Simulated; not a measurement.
# ZnSe (Stilleite, F-43m): from the cell to its phonons

Task: relax ZnSe (Stilleite, F-43m), then find its harmonic phonons.

Calculated with an electronic-structure code; DFT LDA, scalar-relativistic, plane waves, norm-conserving pseudopotentials.

Most raw output is cut from this account.

**1. Starting point**

Symmetry: F-43m, No. 216, cubic system. The conventional cell has a = 5.668 Å, b = 5.668 Å, c = 5.668 Å, α = 90.00°, β = 90.00°, γ = 90.00°. Zn has 4 Se at 2.45 Å nearest. Nearest to Se lie 4 Zn at 2.45 Å. Farther neighbours and most contacts between anions are not listed.

**2. Relaxation**

The cell and atoms are relaxed, since residual forces and stress would shift the frequencies.

input.yaml

```yaml
crystal:
  lattice:
    - [0.0, 2.8338, 2.8338]
    - [2.8338, 0.0, 2.8338]
    - [2.8338, 2.8338, 0.0]
  atoms:
    - { symbol: Zn, position: [0.0, 0.0, 0.0] }
    - { symbol: Se, position: [0.25, 0.25, 0.25] }
kpoints:
  mp_grid: { grid: [8, 8, 8] }
hamiltonian:
  xc: lda
  pseudopotentials: { kind: nc }
scf:
  occupations: { method: gaussian, width: 0.02 }
output:
  forces: true
  stress: true
  eigenvalues: true
relax:
  adjacent_minimum: "off"
  f_tol: 0.005
  max_steps: 80
  cell: { stress_tol: 0.05 }
```

Command:

```bash
$ dft run input.yaml --threads 4 --pin off --max-ram 7168MiB --backend cpu --events-out ev --progress --plain --runs-dir out
```

It took 27 s on 4 threads of Arm Neoverse N1, shared host; peak memory 0.42 GiB.

Step by step:

```tsv
step	energy less that of the first step (eV)	largest force component (eV/Å)	pressure (GPa)	volume (Å³)
1	0.0000	0.0000	-3.42	45.51
2	-0.0254	0.0000	-0.87	43.67
3	-0.0269	0.0000	0.09	43.07
4	-0.0269	0.0000	0.00	43.13
5*	-0.0268	0.0000	0.00	43.13
```

Relaxation steps marked * repeat the geometry before them on a plane-wave basis chosen anew for their cell, so energy and pressure can jump there.

The run keeps the 24 symmetry operations that it works with, so distortions that break them were not tested.

```tsv
conventional cell, symmetrised	before	after	change
a (Å)	5.668	5.567	-1.8 %
b (Å)	5.668	5.567	-1.8 %
c (Å)	5.668	5.567	-1.8 %
volume (Å³/atom)	22.76	21.56	-5.2 %
```

Final coordinates:

```xyz
2
Lattice="0.0000 2.7833 2.7833 2.7833 0.0000 2.7833 2.7833 2.7833 0.0000" Properties=species:S:1:pos:R:3 pbc="T T T"
Zn    0.0000    0.0000    0.0000
Se    1.3917    1.3917    1.3917
```

This step gave:

- pressure: -0.001659 GPa
- gap on the k-mesh: 1.249 eV
- volume per atom: 21.56 Å³
- direct gap on mesh: 1.249 eV

In this step the volume went from 22.76 to 21.56 Å³/atom.

**3. Relaxing to small forces for the phonons**

Phonons need a cell at rest on their own settings, so the relaxation is repeated with tight tolerances on forces and stress on the k mesh and occupations of the first response run.

input.yaml, the sections that differ from step 2:

```yaml
crystal:
  lattice:
    - [0.0, 2.7833494746, 2.7833494746]
    - [2.7833494746, 0.0, 2.7833494746]
    - [2.7833494746, 2.7833494746, 0.0]
  atoms:
    - { symbol: Zn, position: [0.0, 0.0, 0.0] }
    - { symbol: Se, position: [0.25, 0.25, 0.25] }
scf:
  occupations: { method: fixed }
relax:
  adjacent_minimum: "off"
  f_tol: 0.001
  max_steps: 60
  cell: { stress_tol: 0.01 }
# kpoints, hamiltonian, output: as in step 2
```

Run time: 11 s. Hardware: 4 threads; peak memory 0.4 GiB; 37 s of CPU time.

Little changed from the start: no atom moved by 0.005 Å and no cell edge by 0.1 %.

Numbers from this step:

```
pressure : -0.001654 GPa
```

The forces vanish by symmetry and the pressure is -0.002 GPa, within the tolerances set. The cell now holds 21.56 Å³/atom.

**4. Zone-centre response**

The zone centre comes first: it holds the modes that light can see, as far as symmetry allows. The response to a homogeneous field gives the Born charges and the dielectric tensor, and its change with displacement the Raman tensors.

input.yaml, the sections that differ from step 3:

```yaml
output:
  eigenvalues: true
phonons:
  method: dfpt
  dielectric: true
  rigid_motions: translations
  raman: true
# crystal, kpoints, hamiltonian, scf: as in step 3
# relax: removed
```

Run time: 9.8 min. Hardware: 4 threads; peak memory 1.7 GiB.

Numbers from this step:

```
sum-rule residual before enforcement                    : 4.06e-4 eV/Å²
miss of the charge sum rule                             : 1.94e-4 e
estimated error of the dielectric tensor                : 0.02016
estimated error of the Born charges                     : 0.02067 e
point group                                             : -43m
highest optical mode at the zone centre (no LO-TO term) : 218.6 cm⁻¹
lowest optical zone-centre mode                         : 218.6 cm⁻¹
mean high-frequency dielectric constant                 : 7.523
largest Born charge (third of the trace)                : 1.968 e
mean static dielectric constant                         : 10.11
top of the zone-centre spectrum with the field          : 253.4 cm⁻¹
```

Without the LO-TO term. Patterns of degenerate modes are one choice out of their space. Modes at Γ, with each element's share of the kinetic energy:

```tsv
mode	frequency (cm⁻¹)	symmetry	Zn %	Se %
1	0.0	acoustic	45	55
2	0.0	acoustic	45	55
3	0.0	acoustic	45	55
4	218.6	T2	55	45
5	218.6	T2	55	45
6	218.6	T2	55	45
```

Displacements in mode 5 (218.6 cm⁻¹), the largest set to 1:
```
Zn1  0.00  1.00 -0.25
Se2  0.00 -0.83  0.21
```

Optical modes at the zone centre, without and with the macroscopic field of the longitudinal modes; each column is sorted by frequency, so a row need not hold one and the same mode. Modes with and without the field, by row:

```tsv
rank among optical modes	no field (cm⁻¹)	q along (1, 0, 0) (cm⁻¹)
1	218.6	218.6
2	218.6	218.6
3	218.6	253.4
```

Born charge (rows field, columns displacement) (e), principal values of the symmetric part by kind of site:

```tsv
atom	atoms with these values	low	middle	high	mean
Zn1	1	1.97	1.97	1.97	1.97
Se2	1	-1.97	-1.97	-1.97	-1.97
```

In full for Zn1:

```
1.97 0.00 0.00
0.00 1.97 0.00
0.00 0.00 1.97
```

High-frequency dielectric tensor:

```
7.52 0.00 0.00
0.00 7.52 0.00
0.00 0.00 7.52
```

Static dielectric tensor (ions relaxed, fixed cell):

```
10.11  0.00  0.00
 0.00 10.11  0.00
 0.00  0.00 10.11
```

Transverse modes. Lines of the infrared spectrum (strongest = 100):

```tsv
position (cm⁻¹)	label	relative intensity
219	T2	100
```

Activity x (w_L - w)^4 (n + 1)/w, 532 nm, 300 K; the tensors are static ones, while 532 nm light lies above the computed direct gap, where resonance would change the heights; modes without the macroscopic field alone. Raman lines, with heights relative to the strongest:

```tsv
position (cm⁻¹)	label	relative intensity
219	T2	100
```

Static second-order susceptibility (pm/V), twice the coefficient d of second-harmonic generation. Second order susceptibility, by row:

```tsv
field along	xx	yy	zz	yz	xz	xy
x	0	0	0	60.59	0	0
y	0	0	0	0	60.59	0
z	0	0	0	0	0	60.59
```

Before it was imposed, the acoustic sum rule was missed by 4.1e-4 eV/Å² and the charge sum rule by 1.9e-4 e. Small misses are needed for a sound result but don't prove that mesh and cutoff are converged. The lowest optical mode is real, 219 cm⁻¹.

The log warns of the k mesh: “the force constants stand on the 8×8×8 k-mesh, whose period is 10.64 times the interband length at k = (0.0000, 0.0000, 0.0000), direct gap 1.249 eV, under 14: take them and everything formed from them as unconverged”.

**5. Response at finite wavevector**

Stability and thermal properties need the whole zone. Linear response on a 4×4×4 q mesh gives force constants as far as a supercell of that size would, and the tensors from the zone-centre run are typed in so that the long-range dipole term is interpolated apart.

input.yaml, the sections that differ from step 4:

```yaml
phonons:
  method: dfpt
  qmesh: [4, 4, 4]
  temperatures: { t_max: 1000, t_step: 50 }
  qpath:
    path:
      - [[0.0, 0.0, 0.0], [-0.5, -0.5, 0.0], [-0.375, -0.375, 0.25]]
      - [[-0.375, 0.0, 0.375], [0.0, 0.0, 0.0], [0.0, 0.0, 0.5], [-0.5, -0.25, 0.25], [-0.5, -0.5, 0.0]]
    npoints: 10
  non_analytic_term:
    high_frequency_dielectric_tensor: [[7.5233, 0.0, 0.0], [0.0, 7.5233, 0.0], [0.0, 0.0, 7.5233]]
    born_effective_charges:
      - { species: Zn, tensor: [[1.9677, 0.0, 0.0], [0.0, 1.9677, 0.0], [0.0, 0.0, 1.9677]] }
      - { species: Se, tensor: [[-1.9677, 0.0, 0.0], [0.0, -1.9677, 0.0], [0.0, 0.0, -1.9677]] }
    source: "zone-centre run at this cell"
# crystal, kpoints, hamiltonian, scf, output: as in step 4
```

Elapsed: 11 min, on 4 threads; peak memory 3.6 GiB.

Numbers from this step:

```yaml
sum_rule_residual_before_enforcement: 3.61e-4 eV/Å²
lowest_frequency_on_the_path: 0 cm⁻¹
highest_frequency_on_the_path_or_at_a_solved_wavevector: 253.4 cm⁻¹
mean_frequency: 160.2 cm⁻¹
debye_temperature_second_moment: 325 K
logarithmic_mean_frequency: 140.4 cm⁻¹
lowest_mode_on_the_q_mesh_acoustic_modes_at_gamma_apart: 43.97 cm⁻¹
zero_point_energy_per_atom: 29.79 meV
heat_capacity_at_300_k: 23.55 J/(mol atoms K)
vibrational_entropy_at_300_k: 35.53 J/(mol atoms K)
```

Frequencies (cm⁻¹) solved at each irreducible wavevector; negative means imaginary. Frequencies by wavevector, by row:

```tsv
q in reciprocal lattice units	star	mode 1	mode 2	mode 3	mode 4	mode 5	mode 6
0 0 0	1	0	0	0	218.6	218.6	218.6
0 0 0.25	8	44	44	115.7	219	219	242.7
0 0 -0.5	4	54	54	175.1	220.7	220.7	221.1
0 0.25 0.25	6	61.1	61.1	118.5	219.5	219.5	243.7
0 0.25 -0.5	24	67.2	88.3	163	213.3	221.2	232.5
0 0.25 -0.25	12	61.7	88.8	146.6	215.2	219.1	236.3
0 -0.5 -0.5	3	70.1	70.1	199.9	205.4	223.7	223.7
0.25 -0.5 -0.25	6	84.3	94.8	185.6	186	225.2	234.8
```

Interpolated from a 4×4×4 q mesh, with the LO-TO term (at Γ the limit along the path; where Γ stands inside the path, tables give the limit on arrival). The phonon branches at the labelled points (cm⁻¹):

```tsv
point	branch 1	branch 2	branch 3	branch 4	branch 5	branch 6
Γ	0	0	0	219	219	253
halfway	61	61	118	220	220	244
X	70	70	200	206	224	224
halfway	70	79	195	201	223	229
U	70	92	183	198	222	235
jump to K	70	92	183	198	222	235
halfway	50	77	122	219	222	237
Γ	0	0	0	219	219	253
halfway	44	44	116	219	219	243
L	54	54	175	221	221	221
halfway	69	86	167	208	222	233
W	84	95	186	186	225	235
halfway	77	82	192	196	225	230
X	70	70	200	206	224	224
```

The phonon density of states has structure finer than the step of the table below, so its rows give means over 5 cm⁻¹, whole bins alone (the curve runs from 1 to 253 cm⁻¹). Peaks (cm⁻¹: height): 71.0: 0.0846, 221.0: 0.284, 235.0: 0.132.

Tetrahedra on a 20×20×20 mesh, mean over bins of 2 cm-1. Interpolated from a 4×4×4 q mesh. Phonon density of states against wavenumber; means over each step:

wavenumber (cm⁻¹), phonon density of states (1/cm⁻¹/cell) and a bar:
```
        5      0.000 
       10      0.000 
       15      0.001 
       20      0.001 
       25      0.002 
       30      0.003 
       35      0.005 #
       40      0.007 #
       45      0.010 #
       50      0.015 ##
       55      0.030 ####
       60      0.038 #####
       65      0.046 ######
       70      0.067 #########
       75      0.053 #######
       80      0.041 ######
       85      0.036 #####
       90      0.042 ######
       95      0.015 ##
      100      0.002 
      105      0.003 
      110      0.003 
      115      0.004 #
      120      0.004 #
      125      0.005 #
      130      0.006 #
      135      0.007 #
      140      0.008 #
      145      0.010 #
      150      0.012 ##
      155      0.014 ##
      160      0.018 ###
      165      0.028 ####
      170      0.025 ####
      175      0.015 ##
      180      0.011 #
      185      0.007 #
      190      0.005 #
      195      0.009 #
      200      0.018 ##
      205      0.024 ###
      210      0.028 ####
      215      0.045 ######
      220      0.213 ##############################
      225      0.073 ##########
      230      0.055 ########
      235      0.097 ##############
      240      0.019 ###
      245      0.011 ##
      250      0.006 #
```

The partial phonon density of states has structure finer than the step of the table below, so its rows give means over 10 cm⁻¹, whole bins alone (the curve runs from -10 to 270 cm⁻¹). Peaks (cm⁻¹: height): Se 71.1: 0.0295, 221.0: 0.116, 233.3: 0.0633; Zn 71.1: 0.0387, 166.3: 0.0150, 221.0: 0.105, 233.3: 0.0396.

Phonopy on the run's constants, 17x17x17 mesh, Gaussian sigma 2.0 cm-1. Interpolated from a 4×4×4 q mesh. Partial phonon density of states against wavenumber; means over each step; values in 1/cm⁻¹/cell:

```tsv
wavenumber (cm⁻¹)	Se	Zn
0	3.1e-5	2.8e-5
10	2.2e-4	1.8e-4
20	6.3e-4	5.5e-4
30	0.00183	0.00161
40	0.00355	0.00331
50	0.00864	0.00865
60	0.0179	0.0198
70	0.0256	0.0328
80	0.0174	0.0249
90	0.0140	0.0217
100	0.00213	0.00259
110	0.00164	0.00147
120	0.00242	0.00223
130	0.00315	0.00299
140	0.00418	0.00409
150	0.00588	0.00598
160	0.00940	0.0100
170	0.0114	0.0122
180	0.00573	0.00480
190	0.00381	0.00280
200	0.00802	0.00912
210	0.0145	0.0152
220	0.0749	0.0680
230	0.0411	0.0270
240	0.0194	0.0148
250	0.00284	0.00329
260	4.5e-5	5.3e-5
```

Second derivatives of the energy by pair, one row for each kind of neighbour of each atom listed. Each entry sums the pair over the periodic images of the supercell that the q mesh stands for, and in a polar crystal it holds the long-range dipole part too. Force constants by pair, by row:

```tsv
atom	neighbour	distance (Å)	third of the trace (eV/Å²)	along the pair's line (eV/Å²)
Zn1	itself	0	6.899	–
Zn1	Se	2.41	-1.702	-4.513
Zn1	Zn	3.936	0.0056	-0.4209
Zn1	Se	4.616	-0.0083	0.0852
Zn1	Zn	5.567	-0.0117	-0.056
Zn1	Se	6.066	0.0291	0.15
Zn1	Zn	6.818	-0.0206	-0.0702
Zn1	Se	7.231	0.0075	0.0255
Zn1	Se	7.231	0.0022	0.0204
Se2	itself	0	9.415	–
Se2	Zn	2.41	-1.702	-4.513
Se2	Se	3.936	-0.2148	-0.7136
Se2	Zn	4.616	-0.0083	0.0852
Se2	Se	5.567	0.0015	-0.0257
Se2	Zn	6.066	0.0291	0.15
Se2	Se	6.818	-0.0072	-0.0327
Se2	Zn	7.231	0.0075	0.0255
Se2	Zn	7.231	0.0022	0.0204
```

Harmonic thermodynamic functions per atom, from the density of states. Interpolated from a 4×4×4 q mesh. Thermodynamic functions, by row:

```tsv
T (K)	F_vib (meV/atom)	S (J/mol-atom/K)	C_V (J/mol-atom/K)
0	29.79	0	0
50	29.03	4.554	7.92
100	24.53	12.8	16.09
200	3.84	26.26	22
300	-28.45	35.53	23.55
400	-68.99	42.4	24.14
500	-115.8	47.82	24.43
600	-167.8	52.29	24.58
700	-224	56.08	24.68
800	-283.9	59.38	24.74
900	-346.9	62.3	24.78
1000	-412.9	64.91	24.81
```

Harmonic mean-square displacement, third of the trace. Interpolated from a 4×4×4 q mesh. Mean square displacements, by row:

```tsv
T (K)	Zn1 U_eq (Å²)	Se2 U_eq (Å²)
0	0.00227	0.00174
100	0.00455	0.00349
300	0.01216	0.00923
600	0.02401	0.01821
```

Symmetry leaves 8 wavevectors to solve. The lowest mode among them, the acoustic zeros apart, lies at q = (0, 0, 0.25) and is real, 44.0 cm⁻¹.

**6. Isotope substitution, element Se, natural mass 78.971 amu**

An isotope changes the mass and not the force constants, so no new electronic calculation is needed; the shifts show which modes move this element.

The same force constants with the mass of Se changed from 78.971 to 81.917 u (phonopy, no LO-TO term). Both lists are sorted by frequency; levels can cross, so a row need not hold one and the same mode. Modes under 3 cm⁻¹ are left out. Isotope shifts, by row:

```tsv
q	rank	natural mass (cm⁻¹)	changed mass (cm⁻¹)
0 0 0	4	218.6	216.8
0 0 0	5	218.6	216.8
0 0 0	6	218.6	216.8
0 0 0.25	1	43.97	43.56
0 0 0.25	2	43.97	43.56
0 0 0.25	3	115.7	114.6
0 0 0.25	4	219	217.1
0 0 0.25	5	219	217.1
0 0 0.25	6	242.7	240.6
0 0 -0.5	1	53.95	53.46
0 0 -0.5	2	53.95	53.46
0 0 -0.5	3	175.1	173.7
0 0 -0.5	4	220.7	218.7
0 0 -0.5	5	220.7	218.7
0 0 -0.5	6	221.1	218.7
0 0.25 0.25	1	61.06	60.54
0 0.25 0.25	2	61.06	60.54
0 0.25 0.25	3	118.5	117.3
0 0.25 0.25	4	219.5	217.3
0 0.25 0.25	5	219.5	217.3
0 0.25 0.25	6	243.7	241.7
```

A mode of this element alone would shift by -1.81 %. The highest zone-centre frequency without the field goes from 218.6 to 216.8 cm⁻¹ (-0.8 %). The product of the frequency ratios over all optical modes at Γ is 0.976; the product rule, (m/m′)^(3k/2) (M′/M)^(3/2) with k = 1 such atoms and M the mass of the cell, gives 0.976.

**7. Isotope substitution, element Zn, natural mass 65.38 amu**

The same for Zn, from 65.38 to 67.92 u.

The same force constants with the mass of Zn changed from 65.380 to 67.925 u (phonopy, no LO-TO term). Both lists are sorted by frequency; levels can cross, so a row need not hold one and the same mode. Modes under 3 cm⁻¹ are left out. Isotope shifts, by row:

```tsv
q	rank	natural mass (cm⁻¹)	changed mass (cm⁻¹)
0 0 0	4	218.6	216.4
0 0 0	5	218.6	216.4
0 0 0	6	218.6	216.4
0 0 0.25	1	43.97	43.56
0 0 0.25	2	43.97	43.56
0 0 0.25	3	115.7	114.6
0 0 0.25	4	219	216.9
0 0 0.25	5	219	216.9
0 0 0.25	6	242.7	240.4
0 0 -0.5	1	53.95	53.43
0 0 -0.5	2	53.95	53.43
0 0 -0.5	3	175.1	173
0 0 -0.5	4	220.7	218.7
0 0 -0.5	5	220.7	218.7
0 0 -0.5	6	221.1	219.5
0 0.25 0.25	1	61.06	60.43
0 0.25 0.25	2	61.06	60.43
0 0.25 0.25	3	118.5	117.4
0 0.25 0.25	4	219.5	217.6
0 0.25 0.25	5	219.5	217.6
0 0.25 0.25	6	243.7	241.2
```

A mode of this element alone would shift by -1.89 %. The highest zone-centre frequency without the field goes from 218.6 to 216.4 cm⁻¹ (-1.0 %). The product of the frequency ratios over all optical modes at Γ is 0.969; the product rule, (m/m′)^(3k/2) (M′/M)^(3/2) with k = 1 such atoms and M the mass of the cell, gives 0.969.

**8. What came out**

| Property | Result |
| --- | --- |
| space group after relaxation (within 0.01 Å) | F-43m |
| volume per atom | 21.6 Å³ |
| gap on the k-mesh | 1.25 eV |
| highest optical mode at the zone centre (no LO-TO term) | 219 cm⁻¹ |
| top of the zone-centre spectrum with the field | 253 cm⁻¹ |
| lowest optical zone-centre mode | 219 cm⁻¹ |
| mean high-frequency dielectric constant | 7.52 |
| mean static dielectric constant | 10.1 |
| largest Born charge (third of the trace) | 1.97 e |
| lowest mode on the q mesh (acoustic modes at Γ apart) | 44.0 cm⁻¹ |
| highest frequency on the path or at a solved wavevector | 253 cm⁻¹ |
| zero-point energy per atom | 29.8 meV |
| heat capacity at 300 K | 23.6 J/(mol atoms K) |
| vibrational entropy at 300 K | 35.5 J/(mol atoms K) |
| Debye temperature (second moment) | 325 K |
| imaginary modes on the 4×4×4 q mesh | none |

The structure is a minimum as far as tested: no mode is imaginary at the 8 irreducible wavevectors of the 4×4×4 mesh, and the softest away from the acoustic zeros lies at 44 cm⁻¹. Without the field, the optical modes at Γ form one degenerate level at 219 cm⁻¹. With the macroscopic field of the longitudinal modes the top of the zone-centre spectrum lies at 253 cm⁻¹, against 219 cm⁻¹ without it. Lattice motion raises the mean dielectric constant from 7.523 to 10.11. The strongest infrared line is at 219 cm⁻¹. Averaged over orientations, the strongest Raman line at 532 nm and 300 K is at 219 cm⁻¹, among the modes without the field; their longitudinal partners can be Raman active too. The tensors are the static, non-resonant ones, while 532 nm light (2.33 eV) lies above the computed gap. With the field response the log warns that the k mesh is coarse for the force constants too, so the frequencies may not be converged. The program warns that the interpolation holds no quadrupole term, so branches close to Γ can be off in this crystal. These are harmonic frequencies at zero temperature: anharmonic shifts, linewidths and thermal expansion are left out.

[Logs are printed without paths, hosts, clocks, repeated set-up lines and the standing remarks that a program may print on its own settings, such as how far it seeks lower states.]

[Hosts, paths, dates, database ids (printed as entryN), source tags and the programs' standing remarks are cut or masked in the printed files.]
